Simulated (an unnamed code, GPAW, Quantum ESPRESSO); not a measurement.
# The (100) face of LiPb (slab Li4Pb3): surface electronic structure, part 4 of 9

How far below the vacuum do the levels of the (100) face of LiPb (slab Li4Pb3) lie, and where along the normal do they sit?

unnamed code, Quantum ESPRESSO 7.5 and GPAW 26.7.0; DFT, PBEsol, plane-wave PAW, default files, scalar-relativistic (the session's first sound run).

So far, work function, upper face (eV): step 2 (relaxing the atoms, PBEsol) 2.9; step 3 (layer-resolved bands, DOS and potential, PBEsol) 2.84; step 4 (with spin–orbit coupling, PBEsol spin-orbit) 2.73; step 5 (with LDA) 2.93.

### 6. Quantum ESPRESSO: self-consistent run

This step: DFT, PBEsol, plane waves, ultrasoft GBRV pseudopotentials, scalar-relativistic (Quantum ESPRESSO 7.5).

The main run's cell is run in Quantum ESPRESSO, with other potentials, to see which digits hang on the program.

File scf.in:

```
&control
  calculation = 'scf'
  prefix = 'pes'
  outdir = './tmp'
  pseudo_dir = './pp'
  tprnfor = .true.
/
&system
  ibrav = 0
  nat = 7
  ntyp = 2
  ecutwfc = 40.0
  ecutrho = 200.0
  occupations = 'smearing'
  nbnd = 37
  smearing = 'fd'
  degauss = 0.00367
/
&electrons
  conv_thr = 4.2e-08
  mixing_beta = 0.3
  electron_maxstep = 120
  mixing_mode = 'local-TF'
/
ATOMIC_SPECIES
Li 6.9400 li_pbesol_v1.4.uspp.F.UPF
Pb 207.2000 pb_pbesol_v1.uspp.F.UPF
CELL_PARAMETERS angstrom
 3.541842756 0.000000000 0.000000000
 0.000000000 3.541842756 0.000000000
 0.000000000 0.000000000 23.625528269
ATOMIC_POSITIONS crystal
Li 0.500000000 0.500000000 0.711297987
Pb 1.000000000 1.000000000 0.647563033
Li 0.500000000 0.500000000 0.574957959
Pb 1.000000000 1.000000000 0.500000000
Li 0.500000000 0.500000000 0.425042041
Pb 1.000000000 1.000000000 0.352436967
Li 0.500000000 0.500000000 0.288702013
K_POINTS automatic
10 10 1 0 0 0
```

Launch:

```sh
> OMP_NUM_THREADS=1 mpirun -n 4 pw.x -nk 4 -in scf.in > scf.out
```

What it wrote:

```text
Program PWSCF v.7.5 starts

     This program is part of the open-source Quantum ESPRESSO suite
     for quantum simulation of materials; please cite
         "P. Giannozzi et al., J. Phys.:Condens. Matter 21 395502 (2009);
         "P. Giannozzi et al., J. Phys.:Condens. Matter 29 465901 (2017);
         "P. Giannozzi et al., J. Chem. Phys. 152 154105 (2020);
          URL
     in publications or presentations arising from this work. More details at

     Parallel version (MPI & OpenMP), running on       4 processor cores
     Number of MPI processes:                 4
     Threads/MPI process:                     1

     MPI processes distributed on     1 nodes
     62338 MiB available memory on the printing compute node when the environment starts

     Current dimensions of program PWSCF are:
     Max number of different atomic species (ntypx) = 10
     Max number of k-points (npk) =  40000
     Max angular momentum in pseudopotentials (lmaxx) =  4
     Message from routine setup:
     using ibrav=0 with symmetry is DISCOURAGED, use correct ibrav instead

     K-points division:     npool     =       4
     Subspace diagonalization in iterative solution of the eigenvalue problem:
     a serial algorithm will be used

     G-vector sticks info
     --------------------
     sticks:   dense  smooth     PW     G-vecs:    dense   smooth      PW
     Sum         717     577    177                95453    68419   11611

     Using Slab Decomposition

     bravais-lattice index     =            0
     lattice parameter (alat)  =       6.6931  a.u.
     unit-cell volume          =    2000.0308 (a.u.)^3
     number of atoms/cell      =            7
     number of atomic types    =            2
     number of electrons       =        54.00
     number of Kohn-Sham states=           37
     kinetic-energy cutoff     =      40.0000  Ry
     charge density cutoff     =     200.0000  Ry
     scf convergence threshold =      4.2E-08
     mixing beta               =       0.3000
     number of iterations used =            8  local-TF  mixing
     Exchange-correlation= SLA  PW   PSX  PSC
                           (   1   4  10   8   0   0   0)

     celldm(1)=   6.693113  celldm(2)=   0.000000  celldm(3)=   0.000000
     celldm(4)=   0.000000  celldm(5)=   0.000000  celldm(6)=   0.000000

     crystal axes: (cart. coord. in units of alat)
               a(1) = (   1.000000   0.000000   0.000000 )
               a(2) = (   0.000000   1.000000   0.000000 )
               a(3) = (   0.000000   0.000000   6.670406 )

     reciprocal axes: (cart. coord. in units 2 pi/alat)
               b(1) = (  1.000000  0.000000  0.000000 )
               b(2) = (  0.000000  1.000000  0.000000 )
               b(3) = (  0.000000  0.000000  0.149916 )

     PseudoPot. # 1 for Li read from file:
     ./pp/li_pbesol_v1.4.uspp.F.UPF
     Pseudo is Ultrasoft, Zval =  3.0
     Generated by new atomic code, or converted to UPF format
     Using radial grid of  751 points,  5 beta functions with:
                l(1) =   0
                l(2) =   0
                l(3) =   0
                l(4) =   1
                l(5) =   1
     Q(r) pseudized with 10 coefficients,  rinner =    1.150   1.150   1.150

     PseudoPot. # 2 for Pb read from file:
     ./pp/pb_pbesol_v1.uspp.F.UPF
     Pseudo is Ultrasoft + core correction, Zval = 14.0
     Generated by new atomic code, or converted to UPF format
     Using radial grid of  899 points,  6 beta functions with:
                l(1) =   0
                l(2) =   0
                l(3) =   1
                l(4) =   1
                l(5) =   2
                l(6) =   2
     Q(r) pseudized with  6 coefficients,  rinner =    1.000   1.000   1.000
                                                       1.000   1.000

     atomic species   valence    mass     pseudopotential
     Li                3.00     6.94000     Li( 1.00)
     Pb               14.00   207.20000     Pb( 1.00)

     16 Sym. Ops., with inversion, found

   Cartesian axes

     site n.     atom                  positions (alat units)
         1        Li     tau(   1) = (   0.5000000   0.5000000   4.7446462  )
         2        Pb     tau(   2) = (   1.0000000   1.0000000   4.3195082  )
         3        Li     tau(   3) = (   0.5000000   0.5000000   3.8352029  )
         4        Pb     tau(   4) = (   1.0000000   1.0000000   3.3352029  )
         5        Li     tau(   5) = (   0.5000000   0.5000000   2.8352029  )
         6        Pb     tau(   6) = (   1.0000000   1.0000000   2.3508976  )
         7        Li     tau(   7) = (   0.5000000   0.5000000   1.9257596  )

     number of k points=    21  Fermi-Dirac smearing, width (Ry)=  0.0037
                       cart. coord. in units 2pi/alat
        k(    1) = (   0.0000000   0.0000000   0.0000000), wk =   0.0200000
        k(    2) = (   0.0000000   0.1000000   0.0000000), wk =   0.0800000
        k(    3) = (   0.0000000   0.2000000   0.0000000), wk =   0.0800000
        k(    4) = (   0.0000000   0.3000000   0.0000000), wk =   0.0800000
        k(    5) = (   0.0000000   0.4000000   0.0000000), wk =   0.0800000
        k(    6) = (   0.0000000  -0.5000000   0.0000000), wk =   0.0400000
        k(    7) = (   0.1000000   0.1000000   0.0000000), wk =   0.0800000
        k(    8) = (   0.1000000   0.2000000   0.0000000), wk =   0.1600000
        k(    9) = (   0.1000000   0.3000000   0.0000000), wk =   0.1600000
        k(   10) = (   0.1000000   0.4000000   0.0000000), wk =   0.1600000
        k(   11) = (   0.1000000  -0.5000000   0.0000000), wk =   0.0800000
        k(   12) = (   0.2000000   0.2000000   0.0000000), wk =   0.0800000
        k(   13) = (   0.2000000   0.3000000   0.0000000), wk =   0.1600000
        k(   14) = (   0.2000000   0.4000000   0.0000000), wk =   0.1600000
        k(   15) = (   0.2000000  -0.5000000   0.0000000), wk =   0.0800000
        k(   16) = (   0.3000000   0.3000000   0.0000000), wk =   0.0800000
        k(   17) = (   0.3000000   0.4000000   0.0000000), wk =   0.1600000
        k(   18) = (   0.3000000  -0.5000000   0.0000000), wk =   0.0800000
        k(   19) = (   0.4000000   0.4000000   0.0000000), wk =   0.0800000
        k(   20) = (   0.4000000  -0.5000000   0.0000000), wk =   0.0800000
        k(   21) = (  -0.5000000  -0.5000000   0.0000000), wk =   0.0200000

     Dense  grid:    95453 G-vectors     FFT dimensions: (  32,  32, 216)

     Smooth grid:    68419 G-vectors     FFT dimensions: (  27,  27, 180)

[...]
negative rho (up, down):  4.897E-02 0.000E+00

     total energy              =    -549.24595835 Ry
     estimated scf accuracy    <       0.00001214 Ry

     iteration # 14     ecut=    40.00 Ry     beta= 0.30
     Davidson diagonalization with overlap
     ethr =  2.25E-08,  avg # of iterations = 10.3

     negative rho (up, down):  4.924E-02 0.000E+00

     total energy              =    -549.24596865 Ry
     estimated scf accuracy    <       0.00000150 Ry

     iteration # 15     ecut=    40.00 Ry     beta= 0.30
     Davidson diagonalization with overlap
     ethr =  2.78E-09,  avg # of iterations =  9.6

     negative rho (up, down):  4.916E-02 0.000E+00

     total energy              =    -549.24597121 Ry
     estimated scf accuracy    <       0.00000016 Ry

     iteration # 16     ecut=    40.00 Ry     beta= 0.30
     Davidson diagonalization with overlap
     ethr =  2.94E-10,  avg # of iterations = 10.2

     negative rho (up, down):  4.917E-02 0.000E+00

     total energy              =    -549.24597138 Ry
     estimated scf accuracy    <       0.00000010 Ry

     iteration # 17     ecut=    40.00 Ry     beta= 0.30
     Davidson diagonalization with overlap
     ethr =  1.76E-10,  avg # of iterations =  2.5

     negative rho (up, down):  4.917E-02 0.000E+00

     End of self-consistent calculation

          k = 0.0000 0.0000 0.0000 (  8577 PWs)   bands (ev):

   -44.1050 -44.1050 -43.4793 -43.4786 -14.3584 -14.3119 -14.2892 -14.2886
   -14.1772 -14.1772 -14.1523 -14.1180 -14.1060 -14.0671 -14.0671 -14.0579
   -14.0579 -14.0579 -14.0577  -7.8988  -7.4074  -6.7793  -0.9827   0.3661
     2.0165   3.4340   4.3394   4.8444   4.8444   5.0810   5.3825   5.3825
     6.2093   6.3762   6.3762   7.2546   8.1730

          k = 0.0000 0.1000 0.0000 (  8577 PWs)   bands (ev):

   -44.1049 -44.1049 -43.4792 -43.4785 -14.3443 -14.3039 -14.2739 -14.2728
   -14.1862 -14.1763 -14.1439 -14.1253 -14.0971 -14.0756 -14.0662 -14.0660
   -14.0654 -14.0652 -14.0571  -7.8002  -7.3080  -6.6772  -0.8916   0.4628
     2.1238   3.5425   3.7608   4.2143   4.4864   4.9831   5.0406   5.1979
     5.5221   6.3269   6.5107   7.3644   8.4952

          k = 0.0000 0.2000 0.0000 (  8569 PWs)   bands (ev):

   -44.1047 -44.1047 -43.4788 -43.4782 -14.3257 -14.2689 -14.2420 -14.2335
   -14.2095 -14.1740 -14.1441 -14.1141 -14.0980 -14.0871 -14.0851 -14.0849
   -14.0677 -14.0638 -14.0550  -7.5130  -7.0177  -6.3778  -0.6352   0.7389
     1.9696   2.3209   2.5284   3.0900   3.8700   4.7963   5.3880   5.5461
     5.9297   6.6481   6.8999   7.4501   7.6754

          k = 0.0000 0.3000 0.0000 (  8552 PWs)   bands (ev):

   -44.1043 -44.1043 -43.4785 -43.4779 -14.3172 -14.2388 -14.2268 -14.2168
   -14.1814 -14.1710 -14.1673 -14.1254 -14.1129 -14.1092 -14.1090 -14.0625
   -14.0610 -14.0524 -14.0197  -7.0763  -6.5732  -5.9157  -0.2710   0.3142
     0.7143   1.0908   1.4031   2.9653   4.3400   5.2030   6.0199   6.1040
     6.2717   6.5666   6.8835   7.2478   7.4942

          k = 0.0000 0.4000 0.0000 (  8560 PWs)   bands (ev):

[...]
6.7649   6.9635   6.9722   7.3239   7.9954

          k = 0.0000-0.5000 0.0000 (  8514 PWs)   bands (ev):

[...]
7.1984   7.2005   7.3261   7.9310   8.1364

          k = 0.1000 0.1000 0.0000 (  8557 PWs)   bands (ev):

[...]
5.3146   5.3845   6.4447   7.4723   8.4930

          k = 0.1000 0.2000 0.0000 (  8556 PWs)   bands (ev):

[...]
5.5453   5.6638   6.7665   7.4039   7.7841

          k = 0.1000 0.3000 0.0000 (  8540 PWs)   bands (ev):

[...]
5.9868   6.2400   6.2936   7.2119   7.3682

          k = 0.1000 0.4000 0.0000 (  8528 PWs)   bands (ev):

[...]
6.1940   6.2636   6.9333   7.1444   7.1723

          k = 0.1000-0.5000 0.0000 (  8516 PWs)   bands (ev):

[...]
6.4147   6.5908   7.2396   7.3191   7.3503

          k = 0.2000 0.2000 0.0000 (  8549 PWs)   bands (ev):

[...]
5.2571   6.0105   7.0392   7.1191   8.0649

          k = 0.2000 0.3000 0.0000 (  8529 PWs)   bands (ev):

[...]
5.6724   6.3021   6.5676   7.2664   7.6456

          k = 0.2000 0.4000 0.0000 (  8529 PWs)   bands (ev):

[...]
5.2307   6.4115   6.5487   7.2907   7.3178

          k = 0.2000-0.5000 0.0000 (  8526 PWs)   bands (ev):

[...]
5.1757   5.9880   6.8864   7.0155   7.5261

          k = 0.3000 0.3000 0.0000 (  8540 PWs)   bands (ev):

[...]
5.9997   6.2390   7.0342   7.1167   7.4061

          k = 0.3000 0.4000 0.0000 (  8520 PWs)   bands (ev):

[...]
5.5944   6.2861   6.5480   6.7637   6.7832

          k = 0.3000-0.5000 0.0000 (  8562 PWs)   bands (ev):

[...]
5.3252   5.7865   5.9151   6.7649   6.9189

          k = 0.4000 0.4000 0.0000 (  8550 PWs)   bands (ev):

[...]
5.3802   5.7344   5.7942   6.3688   6.4438

          k = 0.4000-0.5000 0.0000 (  8574 PWs)   bands (ev):

   -44.1029 -44.1029 -43.4770 -43.4764 -14.2839 -14.2624 -14.2527 -14.2295
   -14.2292 -14.1943 -14.1487 -14.1395 -14.1337 -14.1251 -14.0180 -14.0161
   -13.9619 -13.9413 -13.9384  -4.9729  -4.4432  -3.7958  -0.3240   0.1723
     0.3855   0.9118   1.0161   1.8180   2.0961   3.8364   5.0387   5.0678
     5.1498   5.2350   5.6414   6.1837   6.3619

          k =-0.5000-0.5000 0.0000 (  8580 PWs)   bands (ev):

   -44.1028 -44.1028 -43.4769 -43.4763 -14.2933 -14.2616 -14.2616 -14.2392
   -14.2389 -14.1887 -14.1480 -14.1480 -14.1329 -14.1329 -14.0109 -13.9973
   -13.9520 -13.9235 -13.9234  -4.7082  -4.1763  -3.5457  -0.1672  -0.1672
     0.3588   0.3588   1.2900   1.2900   2.5091   4.3191   4.7320   4.7888
     4.9272   5.1746   5.1746   6.2189   6.2189

     the Fermi energy is     2.4556 ev

!    total energy              =    -549.24597142 Ry
     estimated scf accuracy    <          3.7E-09 Ry
     smearing contrib. (-TS)   =      -0.00157991 Ry
     internal energy E=F+TS    =    -549.24439152 Ry

     The total energy is F=E-TS. E is the sum of the following terms:
     one-electron contribution =   -1962.79920172 Ry
     hartree contribution      =     996.37747800 Ry
     xc contribution           =    -202.43045773 Ry
     ewald contribution        =     619.60778993 Ry

     convergence has been achieved in  17 iterations

     negative rho (up, down):  4.917E-02 0.000E+00

     Forces acting on atoms (cartesian axes, Ry/au):

     atom    1 type  1   force =     0.00000000    0.00000000    0.00029895
     atom    2 type  2   force =     0.00000000    0.00000000   -0.00134347
     atom    3 type  1   force =     0.00000000    0.00000000   -0.00062914
     atom    4 type  2   force =     0.00000000    0.00000000    0.00000000
     atom    5 type  1   force =     0.00000000    0.00000000    0.00062914
     atom    6 type  2   force =     0.00000000    0.00000000    0.00134347
     atom    7 type  1   force =     0.00000000    0.00000000   -0.00029895

     Total force =     0.002140     Total SCF correction =     0.000259
     SCF correction compared to forces is large: reduce conv_thr to get better values

     XML data file, charge density, pseudopotentials, collected wavefunctions

     Called by init_run:

     Called by electrons:

     Called by c_bands:

     Called by *egterg:

     Called by h_psi:

     General routines

     Parallel routines

=------------------------------------------------------------------------------=
   JOB DONE.
=------------------------------------------------------------------------------=
```

This step gave:

| Quantity | Value |
| --- | --- |
| free energy | -7472.8721 eV |
| Fermi energy | 2.456 eV |

### 7. Quantum ESPRESSO: planar potential

pp.x writes the bare plus Hartree potential and average.x takes its planar mean, whose flat part in the vacuum is the vacuum level.

File pp.in:

```
&inputpp
  prefix = 'pes'
  outdir = './tmp'
  filplot = 'v.dat'
  plot_num = 11
/
```

File average.in:

```
1
v.dat
1.0
400
3
3.779
```

Launch:

```sh
> OMP_NUM_THREADS=1 pp.x -in pp.in > pp.out
> OMP_NUM_THREADS=1 average.x < average.in > average.out
```

What it wrote:

```text
[banner, memory and clock lines left out]
Program POST-PROC v.7.5 starts

          URL

     ./tmp/pes.save/

     IMPORTANT: XC functional enforced from input :
     Exchange-correlation= PBESOL
                           (   1   4  10   8   0   0   0)
     Any further DFT definition will be discarded
     Please, verify this is what you really want

     G-vector sticks info

     Check: negative core charge=   -0.000007

     negative rho (up, down):  4.917E-02 0.000E+00

     Calling punch_plot, plot_num =  11
     Writing data to file  v.dat
     Message from routine chdens:
     namelist plot not found or invalid, exiting
```

Numbers from this step:

```
work function, upper face : 2.841 eV
work function, lower face : 2.841 eV
```

From the Fermi level. The planar mean, electrostatic potential by z:

| z (Å) | planar mean, electrostatic potential (eV) |
| --- | --- |
| 0 | 2.84 |
| 1 | 2.84 |
| 2 | 2.84 |
| 3 | 2.83 |
| 4 | 2.80 |
| 5 | 2.56 |
| 6 | 1.24 |
| 7 | -1.55 |
| 8 | -11.0 |
| 9 | -5.31 |
| 10 | -0.889 |
| 11 | -3.26 |
| 12 | -12.2 |
| 13 | -0.626 |
| 14 | -0.744 |
| 15 | -11.1 |
| 16 | -5.42 |
| 17 | -0.958 |
| 18 | 1.99 |
| 19 | 2.70 |
| 20 | 2.82 |
| 21 | 2.84 |
| 22 | 2.84 |
| 23 | 2.84 |

(Part 4 of 9 ends here.)

[Logs are printed without paths, hosts, clocks, repeated set-up lines and the standing remarks that a program may print on its own settings, such as how far it seeks lower states.]

[Hosts, paths, dates, database ids (printed as entryN), source tags and the programs' standing remarks are cut or masked in the printed files.]

[Maps of the electrostatic potential energy from the unnamed code leave out the sawtooth potential of an applied field or a dipole correction, so their vacuum need not be flat; work functions include it.]
